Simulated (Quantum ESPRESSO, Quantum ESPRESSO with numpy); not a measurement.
# Carriers in ZrO2, part 9 of 9

Wanted: the gap, valleys, effective masses and constant-relaxation-time transport of ZrO2.

Quantum ESPRESSO 7.5; DFT PBEsol, scalar-relativistic, plane waves, GBRV ultrasoft pseudopotentials.

So far. Step 6 (Bands along a path): On this path the gap is indirect, 4.15 eV, with the valence top between Y and Γ and the conduction bottom at Γ. The least direct gap is 4.32 eV. Step 9 (Curvature at the band edges): The refined gap is 4.146 eV, 31 meV under the value on the ground-state mesh, which misses an extremum.

## (10) Boltzmann transport at constant relaxation time (continued)

Mean of the diagonal. Table of Seebeck coefficient by p-type doping:

```
p-type doping (cm^-3)  300 K (μV/K)  600 K (μV/K)  900 K (μV/K)
               1.0e17           864           971          1031
               1.0e18           666           773           833
               3.0e18           572           678           738
               1.0e19           468           575           635
               3.0e19           374           480           540
               1.0e20           274           378           437
               3.0e20           188           287           344
               1.0e21           110           196           246
```

The density of states has structure finer than the step of the table below, so its rows give means over 0.2 eV, whole bins alone (the curve runs from -1.5 to 5.62 eV). Peaks (eV: height): -1.26: 15.8, -0.38: 19.3, 4.50: 11.0, 4.94: 12.6.

Table of density of states by energy, zero at the valence-band maximum; means over each step:

```
energy (eV)  density of states (states/eV/cell)
       -1.4                                10.8
       -1.2                                12.6
       -1.0                                12.2
       -0.8                                11.0
       -0.6                                13.1
       -0.4                                16.7
       -0.2                                7.02
        0.0                               0.780
        0.2                                   0
        0.4                                   0
        0.6                                   0
        0.8                                   0
        1.0                                   0
        1.2                                   0
        1.4                                   0
        1.6                                   0
        1.8                                   0
        2.0                                   0
        2.2                                   0
        2.4                                   0
        2.6                                   0
        2.8                                   0
        3.0                                   0
        3.2                                   0
        3.4                                   0
        3.6                                   0
        3.8                                   0
        4.0                                   0
        4.2                                3.07
        4.4                                9.60
        4.6                                9.13
        4.8                                9.43
        5.0                                10.3
        5.2                                4.34
        5.4                                6.83
```

Settings: bands on 6×12×8 points, 910 star functions (5 a point), sums on 33×77×48; no shift of the gap.

The thermal density-of-states mass of electrons, 2.8 mₑ, differs from 1.8 mₑ from the curvature and the valley count: higher valleys or non-parabolic bands add states within kT.

## (11) Summary of results

```json
{
  "gap": "4.146 eV, indirect",
  "valence-band maximum": "Γ–Y at 0.77",
  "conduction-band minimum": "Γ",
  "electron masses (mₑ)": "1.06, 1.47, 3.65",
  "hole masses (mₑ)": "1.26, 3.2, 4.4",
  "hole valleys": "2",
  "Seebeck coefficient at 300 K, n-type 1e19 cm⁻³ (x, y, z)": "-485, -562, -455 µV/K",
  "Seebeck coefficient at 300 K, p-type 1e19 cm⁻³ (x, y, z)": "493, 443, 468 µV/K"
}
```

**Reading.** ZrO2 has an indirect gap of 4.15 eV at this level, from Γ–Y at 0.77 to Γ, with conductivity masses of 1.6 mₑ (from the curvature) for electrons and 2.3 mₑ for holes. The thermal electron mass at 300 K is 2.6 mₑ, far from the curvature value, so the band is not a simple parabola over kT or further valleys take part. The conduction valley is strongly anisotropic: its heaviest mass is 3.4 times its lightest. A second conduction valley lies only 0.095 eV higher and fills at high doping or temperature. At 1e20 cm⁻³ and 300 K the power factor over τ is larger for holes, by a factor of 1.2; equal relaxation times are assumed, which favours heavy bands. Between 1e17 and 1e18 cm⁻³ the Seebeck coefficient of holes falls by 198 µV/K, the (k/e) ln 10 = 198 µV/K a decade of a non-degenerate gas. At 300 K and 1e18 cm⁻³ the electrons give a Lorenz number of 2.74e-8 V²/K², against 1.86e-8 for one parabolic band: non-parabolic or further bands raise it, and so does an edge that the interpolation resolves poorly, so the value is rough. Semilocal functionals usually give gaps that are too small, and light masses that are too light along with them. Spin–orbit coupling is left out, which can shift and split bands of the heavier elements. Principal masses come from a fit over all directions and scatter against single directions by up to about 15 % where the bands are not parabolic.

Measured cost of this study's runs, whether or not they are used above (Quantum ESPRESSO's pw.x, PBEsol, ZrO2, 12 atoms, cutoff 45 Ry), all on 4 MPI ranks of Arm Neoverse V1, shared host:

| run | k-mesh | dense mesh | runs | wall time |
| --- | --- | --- | --- | --- |
| SCF | 4×6×4 | – | 2 | 79 s to 1.8 min each |
| cell relaxation | 4×6×4 | – | 1 | 17 min |
| states at fixed density | 6×12×8 | 6×12×8 | 1 | 2.9 min |
| bands at fixed density | – | – | 4 | 75 s to 4.3 min each |

Each time is that of one step. Some steps read the files of earlier runs, which need not all be listed here.

[Launcher and loader lines and one remark on files are left out of these logs.]

[Logs are printed without paths, hosts, clocks, repeated set-up lines and the standing remarks that a program may print on its own settings, such as how far it seeks lower states.]

[Hosts, paths, dates, database ids (printed as entryN), source tags and the programs' standing remarks are cut or masked in the printed files.]
